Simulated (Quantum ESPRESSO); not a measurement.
# BP: the gap against the share of exact exchange, part 2 of 3

How does the gap of BP depend on the share of exact exchange in a hybrid functional?

Quantum ESPRESSO 7.5; DFT PBE, scalar-relativistic, plane waves, PseudoDojo norm-conserving pseudopotentials, table sr-pbe-0.4.1-standard (the session's first sound run).

So far, gap on the ground-state mesh (eV): step 2 (ground state) 1.25.

## 3. Hybrid run, α = 0.01

A share α of the semilocal exchange (in the screened form, of its short-range part) is replaced by exact exchange; cell, mesh and files are the same in all hybrid runs, which are listed by α.

This step: DFT HSE-type hybrid, scalar-relativistic, plane waves, PseudoDojo norm-conserving pseudopotentials, table sr-pbe-0.4.1-standard (Quantum ESPRESSO 7.5).

scf.in

```
&control
   calculation = 'scf'
   prefix = 'x'
   outdir = './tmp'
   pseudo_dir = './pseudo'
   tprnfor = .false.
   tstress = .false.
/
&system
   ibrav = 0
   nat = 2
   ntyp = 2
   ecutwfc = 76.0
   input_dft = 'hse'
   occupations = 'fixed'
   nbnd = 6
   nqx1 = 3
   nqx2 = 3
   nqx3 = 3
   ecutfock = 114
   exx_fraction = 0.01
/
&electrons
   conv_thr = 1.0d-08
   mixing_beta = 0.7
   electron_maxstep = 100
/
ATOMIC_SPECIES
 B      10.8100  B.upf
 P      30.9738  P.upf
CELL_PARAMETERS angstrom
     0.000000000    2.269000000    2.269000000
     2.269000000    0.000000000    2.269000000
     2.269000000    2.269000000    0.000000000
ATOMIC_POSITIONS crystal
 B      0.000000000   0.000000000   0.000000000
 P      0.750000000   0.750000000   0.750000000
K_POINTS automatic
 6 6 6 0 0 0
```

Started as:

```sh
$ OMP_NUM_THREADS=1 mpirun -n 8 pw.x -nk 8 -in scf.in > scf.out
```

The log of the run:

```text
[banner, memory and clock lines left out]
Program PWSCF v.7.5

     IMPORTANT: XC functional enforced from input :
     Exchange-correlation= HSE
                           (   1   4  12   4   0   0   0)
     EXX-fraction              =        0.25
     Any further DFT definition will be discarded
     Please, verify this is what you really want

     EXX fraction changed:   0.01
     Message from routine setup :
     BEWARE: nonlinear core correction is not consistent with hybrid XC
     Message from routine setup:
     using ibrav=0 with symmetry is DISCOURAGED, use correct ibrav instead

     EXX: q-point mesh:     3    3    3
     EXX: setup a grid of 189 q-points centered on each k-point
     (set verbosity='high' to see the list)

     G-vector sticks info

     bravais-lattice index     =            0
     lattice parameter (alat)  =       6.0638  a.u.
     unit-cell volume          =     157.6631 (a.u.)^3
     number of atoms/cell      =            2
     number of atomic types    =            2
     number of electrons       =         8.00
     number of Kohn-Sham states=            6
     kinetic-energy cutoff     =      76.0000  Ry
     charge density cutoff     =     304.0000  Ry
     cutoff for Fock operator  =     114.0000  Ry
     scf convergence threshold =      1.0E-08
     mixing beta               =       0.7000
     number of iterations used =            8  plain     mixing
     Exchange-correlation= HSE
                           (   1   4  12   4   0   0   0)
     EXX-fraction              =        0.01

     celldm(1)=   6.063849  celldm(2)=   0.000000  celldm(3)=   0.000000
     celldm(4)=   0.000000  celldm(5)=   0.000000  celldm(6)=   0.000000

     crystal axes: (cart. coord. in units of alat)
               a(1) = (   0.000000   0.707107   0.707107 )
               a(2) = (   0.707107   0.000000   0.707107 )
               a(3) = (   0.707107   0.707107   0.000000 )

     reciprocal axes: (cart. coord. in units 2 pi/alat)
               b(1) = ( -0.707107  0.707107  0.707107 )
               b(2) = (  0.707107 -0.707107  0.707107 )
               b(3) = (  0.707107  0.707107 -0.707107 )

     PseudoPot. # 1 for B  read from file:
     ./pseudo/B.upf
     Pseudo is Norm-conserving + core correction, Zval =  3.0
     Using radial grid of 1534 points,  4 beta functions with:
                l(1) =   0
                l(2) =   0
                l(3) =   1
                l(4) =   1

     PseudoPot. # 2 for P  read from file:
     ./pseudo/P.upf
     Pseudo is Norm-conserving + core correction, Zval =  5.0
     Using radial grid of 1298 points,  6 beta functions with:
                l(1) =   0
                l(2) =   0
                l(3) =   1
                l(4) =   1
                l(5) =   2
                l(6) =   2

     atomic species   valence    mass     pseudopotential
     B                 3.00    10.81000     B ( 1.00)
     P                 5.00    30.97380     P ( 1.00)

     24 Sym. Ops. (no inversion) found

   Cartesian axes

     site n.     atom                  positions (alat units)
         1        B      tau(   1) = (   0.0000000   0.0000000   0.0000000  )
         2        P      tau(   2) = (   1.0606602   1.0606602   1.0606602  )

     number of k points=    16
                       cart. coord. in units 2pi/alat
        k(    1) = (   0.0000000   0.0000000   0.0000000), wk =   0.0092593
        k(    2) = (   0.1178511   0.1178511  -0.1178511), wk =   0.0740741
        k(    3) = (   0.2357023   0.2357023  -0.2357023), wk =   0.0740741
        k(    4) = (  -0.3535534  -0.3535534   0.3535534), wk =   0.0370370
        k(    5) = (   0.2357023   0.0000000  -0.0000000), wk =   0.0555556
        k(    6) = (   0.3535534   0.1178511  -0.1178511), wk =   0.2222222
        k(    7) = (  -0.2357023  -0.4714045   0.4714045), wk =   0.2222222
        k(    8) = (  -0.1178511  -0.3535534   0.3535534), wk =   0.2222222
        k(    9) = (   0.0000000  -0.2357023   0.2357023), wk =   0.1111111
        k(   10) = (   0.4714045   0.0000000  -0.0000000), wk =   0.0555556
        k(   11) = (  -0.1178511  -0.5892557   0.5892557), wk =   0.2222222
        k(   12) = (  -0.0000000  -0.4714045   0.4714045), wk =   0.1111111
        k(   13) = (  -0.7071068   0.0000000   0.0000000), wk =   0.0277778
        k(   14) = (  -0.2357023  -0.4714045   0.7071068), wk =   0.2222222
        k(   15) = (  -0.1178511  -0.3535534   0.5892557), wk =   0.2222222
        k(   16) = (  -0.7071068   0.2357023   0.0000000), wk =   0.1111111

     Dense  grid:    14163 G-vectors     FFT dimensions: (  36,  36,  36)

     EXX: ACE will be initialized later

     Initial potential from superposition of free atoms

     starting charge       7.9996, renormalised to       8.0000
     Starting wfcs are    8 randomized atomic wfcs

     per-process dynamical memory:    14.5 Mb

     Self-consistent Calculation

     iteration #  1     ecut=    76.00 Ry     beta= 0.70
     Davidson diagonalization with overlap
     ethr =  1.00E-02,  avg # of iterations =  3.8

     total energy              =     -19.75964104 Ry
     estimated scf accuracy    <       0.14568652 Ry

     iteration #  2     ecut=    76.00 Ry     beta= 0.70
     Davidson diagonalization with overlap
     ethr =  1.82E-03,  avg # of iterations =  2.0

     total energy              =     -19.78909228 Ry
     estimated scf accuracy    <       0.01965814 Ry

     iteration #  3     ecut=    76.00 Ry     beta= 0.70
     Davidson diagonalization with overlap
     ethr =  2.46E-04,  avg # of iterations =  2.0

     total energy              =     -19.79224366 Ry
     estimated scf accuracy    <       0.00048669 Ry

     iteration #  4     ecut=    76.00 Ry     beta= 0.70
     Davidson diagonalization with overlap
     c_bands:  1 eigenvalues not converged
     ethr =  6.08E-06,  avg # of iterations =  7.5

     total energy              =     -19.79244853 Ry
     estimated scf accuracy    <       0.00014960 Ry

     iteration #  5     ecut=    76.00 Ry     beta= 0.70
     Davidson diagonalization with overlap
     ethr =  1.87E-06,  avg # of iterations =  4.3

     total energy              =     -19.79248659 Ry
     estimated scf accuracy    <       0.00000614 Ry

     iteration #  6     ecut=    76.00 Ry     beta= 0.70
     Davidson diagonalization with overlap
     ethr =  7.67E-08,  avg # of iterations =  2.2

     total energy              =     -19.79248814 Ry
     estimated scf accuracy    <       0.00000001 Ry

     iteration #  7     ecut=    76.00 Ry     beta= 0.70
     Davidson diagonalization with overlap
     ethr =  1.63E-10,  avg # of iterations =  5.9

     End of self-consistent calculation

          k = 0.0000 0.0000 0.0000 (  1807 PWs)   bands (ev):

    -6.2144   9.2461   9.2461   9.2461  12.6507  12.6507

          k = 0.1179 0.1179-0.1179 (  1781 PWs)   bands (ev):

    -5.7166   6.4119   8.5817   8.5817  13.2649  13.5529

          k = 0.2357 0.2357-0.2357 (  1760 PWs)   bands (ev):

    -4.2995   2.5173   7.7782   7.7782  13.1404  14.1044

          k =-0.3536-0.3536 0.3536 (  1772 PWs)   bands (ev):

    -2.8904   0.2145   7.4884   7.4884  13.0232  13.9605

          k = 0.2357 0.0000-0.0000 (  1792 PWs)   bands (ev):

    -5.5496   7.3102   7.5155   7.5155  11.6909  15.1016

          k = 0.3536 0.1179-0.1179 (  1756 PWs)   bands (ev):

    -4.4260   3.9309   6.7181   6.7207  12.1927  15.4563

          k =-0.2357-0.4714 0.4714 (  1767 PWs)   bands (ev):

    -2.7381   0.9098   5.6651   6.6695  12.5420  15.5990

          k =-0.1179-0.3536 0.3536 (  1771 PWs)   bands (ev):

    -3.2879   1.7523   5.2173   7.3533  13.1947  15.0525

          k = 0.0000-0.2357 0.2357 (  1773 PWs)   bands (ev):

    -4.9047   4.9326   5.8882   8.4080  13.8791  13.9796

          k = 0.4714 0.0000-0.0000 (  1752 PWs)   bands (ev):

    -3.6243   3.6481   5.7563   5.7563  10.6361  12.5643

          k =-0.1179-0.5893 0.5893 (  1758 PWs)   bands (ev):

    -2.1065   1.6917   4.0780   5.5588  11.1753  13.4073

          k =-0.0000-0.4714 0.4714 (  1766 PWs)   bands (ev):

    -1.7932   1.4162   2.9192   6.1909  11.8951  17.4646

          k =-0.7071 0.0000 0.0000 (  1756 PWs)   bands (ev):

    -1.3616   0.6674   5.1315   5.1315  10.5912  10.9111

          k =-0.2357-0.4714 0.7071 (  1764 PWs)   bands (ev):

    -3.0769   2.7216   4.2432   5.9842  13.2526  14.7896

          k =-0.1179-0.3536 0.5893 (  1756 PWs)   bands (ev):

    -1.7751   1.1328   3.7479   5.2733  13.7568  14.9525

          k =-0.7071 0.2357 0.0000 (  1766 PWs)   bands (ev):

    -1.1627   1.0271   3.9485   4.0712  13.0812  13.6972

     highest occupied, lowest unoccupied level (ev):     9.2461   10.5912

!    total energy              =     -19.79248821 Ry
     estimated scf accuracy    <          8.5E-09 Ry

     convergence has been achieved in   7 iterations

     Using ACE for calculation of exact exchange

     EXX grid:     3287 G-vectors     FFT dimensions: (  24,  24,  24)
     ACE projected onto     6 (nbndproj) and applied to     6 (nbnd) bands

     EXX: now go back to refine exchange calculation

     per-process dynamical memory:   263.5 Mb

     Self-consistent Calculation

     iteration #  1     ecut=    76.00 Ry     beta= 0.70
     Davidson diagonalization with overlap
     ethr =  1.63E-10,  avg # of iterations =  8.0

     total energy              =     -19.78453797 Ry
     estimated scf accuracy    <       0.00000050 Ry

     iteration #  2     ecut=    76.00 Ry     beta= 0.70
     Davidson diagonalization with overlap
     ethr =  6.24E-09,  avg # of iterations =  2.0

     total energy              =     -19.78453802 Ry
     estimated scf accuracy    <       0.00000006 Ry

     iteration #  3     ecut=    76.00 Ry     beta= 0.70
     Davidson diagonalization with overlap
     ethr =  7.18E-10,  avg # of iterations =  1.8

     End of self-consistent calculation

          k = 0.0000 0.0000 0.0000 (  1807 PWs)   bands (ev):

[...]
k = 0.1179 0.1179-0.1179 (  1781 PWs)   bands (ev):

[...]
k = 0.2357 0.2357-0.2357 (  1760 PWs)   bands (ev):

[...]
k =-0.3536-0.3536 0.3536 (  1772 PWs)   bands (ev):

[...]
k = 0.2357 0.0000-0.0000 (  1792 PWs)   bands (ev):

[...]
k = 0.3536 0.1179-0.1179 (  1756 PWs)   bands (ev):

[...]
k =-0.2357-0.4714 0.4714 (  1767 PWs)   bands (ev):

[...]
k =-0.1179-0.3536 0.3536 (  1771 PWs)   bands (ev):

[...]
k = 0.0000-0.2357 0.2357 (  1773 PWs)   bands (ev):

[...]
k = 0.4714 0.0000-0.0000 (  1752 PWs)   bands (ev):

[...]
k =-0.1179-0.5893 0.5893 (  1758 PWs)   bands (ev):

[...]
k =-0.0000-0.4714 0.4714 (  1766 PWs)   bands (ev):

[...]
k =-0.7071 0.0000 0.0000 (  1756 PWs)   bands (ev):

[...]
k =-0.2357-0.4714 0.7071 (  1764 PWs)   bands (ev):

[...]
k =-0.1179-0.3536 0.5893 (  1756 PWs)   bands (ev):

[...]
k =-0.7071 0.2357 0.0000 (  1766 PWs)   bands (ev):

[...]
highest occupied, lowest unoccupied level (ev):     9.2287   10.6046

!    total energy              =     -19.78453803 Ry
     estimated scf accuracy    <          2.4E-09 Ry

     convergence has been achieved in   3 iterations

     Using ACE for calculation of exact exchange
     ACE projected onto     6 (nbndproj) and applied to     6 (nbnd) bands

     total energy              =     -19.78453804 Ry
     Harris-Foulkes estimate   =     -19.78453804 Ry
     est. exchange err (dexx)  =       0.00000002 Ry
     - averaged Fock potential =       0.08164883 Ry
     + Fock energy (ACE)       =      -0.04082693 Ry

     EXX: now go back to refine exchange calculation

     per-process dynamical memory:   264.6 Mb

     Self-consistent Calculation

     iteration #  1     ecut=    76.00 Ry     beta= 0.70
     Davidson diagonalization with overlap
     ethr =  7.18E-10,  avg # of iterations =  1.2

     Threshold (ethr) on eigenvalues was too large:
     Diagonalizing with lowered threshold

     Davidson diagonalization with overlap
     ethr =  8.05E-13,  avg # of iterations =  4.4

     End of self-consistent calculation

          k = 0.0000 0.0000 0.0000 (  1807 PWs)   bands (ev):

[...]
k = 0.1179 0.1179-0.1179 (  1781 PWs)   bands (ev):

[...]
k = 0.2357 0.2357-0.2357 (  1760 PWs)   bands (ev):

[...]
k =-0.3536-0.3536 0.3536 (  1772 PWs)   bands (ev):

[...]
k = 0.2357 0.0000-0.0000 (  1792 PWs)   bands (ev):

[...]
k = 0.3536 0.1179-0.1179 (  1756 PWs)   bands (ev):

[...]
k =-0.2357-0.4714 0.4714 (  1767 PWs)   bands (ev):

[...]
k =-0.1179-0.3536 0.3536 (  1771 PWs)   bands (ev):

[...]
k = 0.0000-0.2357 0.2357 (  1773 PWs)   bands (ev):

    -4.9815   4.9017   5.8638   8.3895  13.9064  14.0043

          k = 0.4714 0.0000-0.0000 (  1752 PWs)   bands (ev):

    -3.6952   3.6076   5.7252   5.7252  10.6507  12.5839

          k =-0.1179-0.5893 0.5893 (  1758 PWs)   bands (ev):

    -2.1710   1.6400   4.0436   5.5252  11.1908  13.4265

          k =-0.0000-0.4714 0.4714 (  1766 PWs)   bands (ev):

    -1.8558   1.3638   2.8802   6.1617  11.9135  17.4967

          k =-0.7071 0.0000 0.0000 (  1756 PWs)   bands (ev):

    -1.4216   0.6089   5.0948   5.0948  10.6046  10.9262

          k =-0.2357-0.4714 0.7071 (  1764 PWs)   bands (ev):

    -3.1462   2.6766   4.2096   5.9588  13.2731  14.8105

          k =-0.1179-0.3536 0.5893 (  1756 PWs)   bands (ev):

    -1.8381   1.0794   3.7117   5.2447  13.7776  14.9771

          k =-0.7071 0.2357 0.0000 (  1766 PWs)   bands (ev):

    -1.2219   0.9705   3.9127   4.0369  13.0993  13.7170

     highest occupied, lowest unoccupied level (ev):     9.2286   10.6046

!    total energy              =     -19.78453804 Ry
     estimated scf accuracy    <          5.7E-11 Ry

     convergence has been achieved in   1 iterations

     Using ACE for calculation of exact exchange
     ACE projected onto     6 (nbndproj) and applied to     6 (nbnd) bands
     BEWARE: negative dexx:  -0.115E-09

!!   total energy              =     -19.78453804 Ry
     Harris-Foulkes estimate   =     -19.78453804 Ry
     est. exchange err (dexx)  =          1.2E-10 Ry
     - averaged Fock potential =       0.08165393 Ry
     + Fock energy (ACE)       =      -0.04082700 Ry

     EXX self-consistency reached

     XML data file, charge density, pseudopotentials, collected wavefunctions
```

The job ended after 6 s (8 MPI ranks of AMD EPYC 7B13 (Zen 3), shared host; peak memory 0.3 GiB; 46 s of CPU time).

Numbers from this step:

```yaml
free_energy: -269.1824 eV
energy_per_atom: -134.5912 eV
gap_on_the_mesh_of_this_run: 1.376 eV
```

At α = 0.01 the gap is 1.376 eV.

## 4. Hybrid run, α = 0.05

The geometry of step 3 again, with the exact exchange changed.

Changes to scf.in since step 3:

```diff
@@ -20,3 +20,3 @@
    ecutfock = 114
-   exx_fraction = 0.01
+   exx_fraction = 0.05
 /
```

The log of the run:

```text
[banner, memory and clock lines left out]
Program PWSCF v.7.5

     IMPORTANT: XC functional enforced from input :
     Exchange-correlation= HSE
                           (   1   4  12   4   0   0   0)
     EXX-fraction              =        0.25
     Any further DFT definition will be discarded
     Please, verify this is what you really want

     EXX fraction changed:   0.05
     Message from routine setup :
     BEWARE: nonlinear core correction is not consistent with hybrid XC
[...]
convergence has been achieved in   1 iterations

     Using ACE for calculation of exact exchange
     ACE projected onto     6 (nbndproj) and applied to     6 (nbnd) bands
     BEWARE: negative dexx:  -0.355E-08

!!   total energy              =     -19.75280586 Ry
     Harris-Foulkes estimate   =     -19.75280587 Ry
     est. exchange err (dexx)  =          3.6E-09 Ry
     - averaged Fock potential =       0.40846330 Ry
     + Fock energy (ACE)       =      -0.20423435 Ry

     EXX self-consistency reached

     XML data file, charge density, pseudopotentials, collected wavefunctions
```

The job ended after 5.8 s (8 MPI ranks; peak memory 0.3 GiB; 45 s of CPU time).

At α = 0.05 the gap is 1.501 eV, +125 meV from α = 0.01.

## 5. Hybrid run, α = 0.1

Against step 4, at the same geometry, the exact exchange changes.

Changes to scf.in since step 4:

```diff
@@ -20,3 +20,3 @@
    ecutfock = 114
-   exx_fraction = 0.05
+   exx_fraction = 0.1
 /
```

The log of the run:

```text
[banner, memory and clock lines left out]
Program PWSCF v.7.5

     IMPORTANT: XC functional enforced from input :
     Exchange-correlation= HSE
                           (   1   4  12   4   0   0   0)
     EXX-fraction              =        0.25
     Any further DFT definition will be discarded
     Please, verify this is what you really want

     EXX fraction changed:   0.10
     Message from routine setup :
     BEWARE: nonlinear core correction is not consistent with hybrid XC
[...]
convergence has been achieved in   1 iterations

     Using ACE for calculation of exact exchange
     ACE projected onto     6 (nbndproj) and applied to     6 (nbnd) bands
     BEWARE: negative dexx:  -0.498E-08

!!   total energy              =     -19.71329268 Ry
     Harris-Foulkes estimate   =     -19.71329268 Ry
     est. exchange err (dexx)  =          5.0E-09 Ry
     - averaged Fock potential =       0.81742747 Ry
     + Fock energy (ACE)       =      -0.40871539 Ry

     EXX self-consistency reached

     XML data file, charge density, pseudopotentials, collected wavefunctions
```

Wall time 7.5 s (8 MPI ranks); peak memory 0.3 GiB.

At α = 0.1 the gap is 1.659 eV, +159 meV from α = 0.05.

## 6. Hybrid run, α = 0.15

Against step 5, at the same geometry, the exact exchange changes.

Changes to scf.in since step 5:

```diff
@@ -20,3 +20,3 @@
    ecutfock = 114
-   exx_fraction = 0.1
+   exx_fraction = 0.15
 /
```

The log of the run:

```text
[banner, memory and clock lines left out]
Program PWSCF v.7.5

     IMPORTANT: XC functional enforced from input :
     Exchange-correlation= HSE
                           (   1   4  12   4   0   0   0)
     EXX-fraction              =        0.25
     Any further DFT definition will be discarded
     Please, verify this is what you really want

     EXX fraction changed:   0.15
     Message from routine setup :
     BEWARE: nonlinear core correction is not consistent with hybrid XC
[...]
convergence has been achieved in   1 iterations

     Using ACE for calculation of exact exchange
     ACE projected onto     6 (nbndproj) and applied to     6 (nbnd) bands
     BEWARE: negative dexx:  -0.412E-08

!!   total energy              =     -19.67394526 Ry
     Harris-Foulkes estimate   =     -19.67394526 Ry
     est. exchange err (dexx)  =          4.1E-09 Ry
     - averaged Fock potential =       1.22687765 Ry
     + Fock energy (ACE)       =      -0.61343882 Ry

     EXX self-consistency reached

     XML data file, charge density, pseudopotentials, collected wavefunctions
```

Run time: 8.6 s. Hardware: 8 MPI ranks; peak memory 0.3 GiB; 67 s of CPU time.

At α = 0.15 the gap is 1.821 eV, +161 meV from α = 0.1.

## 7. Hybrid run, α = 0.2

The geometry of step 6 again, with the exact exchange changed.

Changes to scf.in since step 6:

```diff
@@ -20,3 +20,3 @@
    ecutfock = 114
-   exx_fraction = 0.15
+   exx_fraction = 0.2
 /
```

The log of the run:

```text
[banner, memory and clock lines left out]
Program PWSCF v.7.5

     IMPORTANT: XC functional enforced from input :
     Exchange-correlation= HSE
                           (   1   4  12   4   0   0   0)
     EXX-fraction              =        0.25
     Any further DFT definition will be discarded
     Please, verify this is what you really want

     EXX fraction changed:   0.20
     Message from routine setup :
     BEWARE: nonlinear core correction is not consistent with hybrid XC
[...]
convergence has been achieved in   1 iterations

     Using ACE for calculation of exact exchange
     ACE projected onto     6 (nbndproj) and applied to     6 (nbnd) bands
     BEWARE: negative dexx:  -0.212E-08

!!   total energy              =     -19.63476037 Ry
     Harris-Foulkes estimate   =     -19.63476037 Ry
     est. exchange err (dexx)  =          2.1E-09 Ry
     - averaged Fock potential =       1.63680523 Ry
     + Fock energy (ACE)       =      -0.81840267 Ry

     EXX self-consistency reached

     XML data file, charge density, pseudopotentials, collected wavefunctions
```

Run time: 9 s. Hardware: 8 MPI ranks; peak memory 0.3 GiB; 70 s of CPU time.

At α = 0.2 the gap is 1.985 eV, +164 meV from α = 0.15.

(Part 2 of 3 ends here.)

[Launcher and loader lines and one remark on files are left out of these logs.]

[Logs are printed without paths, hosts, clocks, repeated set-up lines and the standing remarks that a program may print on its own settings, such as how far it seeks lower states.]

[Hosts, paths, dates, database ids (printed as entryN), source tags and the programs' standing remarks are cut or masked in the printed files.]
